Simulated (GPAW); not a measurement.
Two runs on BN (P6_3mc).

The database entry behind the starting cell has ideal inner coordinates that were not refined, so it need not match the best structure at ambient conditions.

Symmetry: P6_3mc, No. 186, hexagonal system. Conventional cell: a = 2.536 Å, b = 2.536 Å, c = 4.199 Å, α = 90.00°, β = 90.00°, γ = 120.00°. Nearest to B lie 4 N at 1.56 to 1.57 Å. Nearest to N lie 4 B at 1.56 to 1.57 Å. Farther neighbours and most contacts between anions are not listed.

```
B N
1.0
     2.53600    0.00000    0.00000
    -1.26800    2.19624    0.00000
     0.00000    0.00000    4.19900
B N
2 2
Direct
  0.66667 0.33333 0.00000
  0.33333 0.66667 0.50000
  0.66667 0.33333 0.37500
  0.33333 0.66667 0.87500
```

The cell and positions come from the Crystallography Open Database and are kept as given unless a step says otherwise. This is not the form that BN usually takes at ambient conditions.

The first (GPAW, G0W0 on PBE, PAW, 6×6×4 mesh, 37 bands, screening to 80 eV, Godby-Needs plasmon pole) moved the gap on the mesh from 5.18 eV to 6.38 eV.

What gap does the second give (GPAW, G0W0 with rALDA vertex on PBE, PAW, 6×6×4 mesh, 17 bands, screening to 48 eV, Godby-Needs plasmon pole)?

6.90 eV, that is +0.52 eV from the first. 

These stock PAW sets were not made for GW.

In the G0W0 with rALDA vertex run levels were corrected at 3 k points alone, so a gap called «on the mesh» is the least over those, and an edge elsewhere would be missed.

Measured cost of this study's runs, whether or not they are used above (GPAW, PBE, BN, 4 atoms, k-mesh 6×6×4, cutoff 600 eV), all on 4 MPI ranks of Arm Neoverse V1, shared host:

| run | bands | screening cutoff | frequencies | wall time |
| --- | --- | --- | --- | --- |
| states at fixed density | 47 | – | – | 8.4 s |
| GW | 37 | 80 eV | plasmon pole | 42 s |
| GW | 17 | 48 eV | plasmon pole | 16 s |

Each time is that of one step. Some steps read the files of earlier runs, which need not all be listed here.

[Paths, hosts, dates, memory and timing lines, banners, echoed tables and standing remarks are left out of the program output.]

[Logs are printed without paths, hosts, clocks, repeated set-up lines and the standing remarks that a program may print on its own settings, such as how far it seeks lower states.]

[Runs of the session that timed out or met a known fault of the program may be left out.]

[Hosts, paths, dates, database ids (printed as entryN), source tags and the programs' standing remarks are cut or masked in the printed files.]
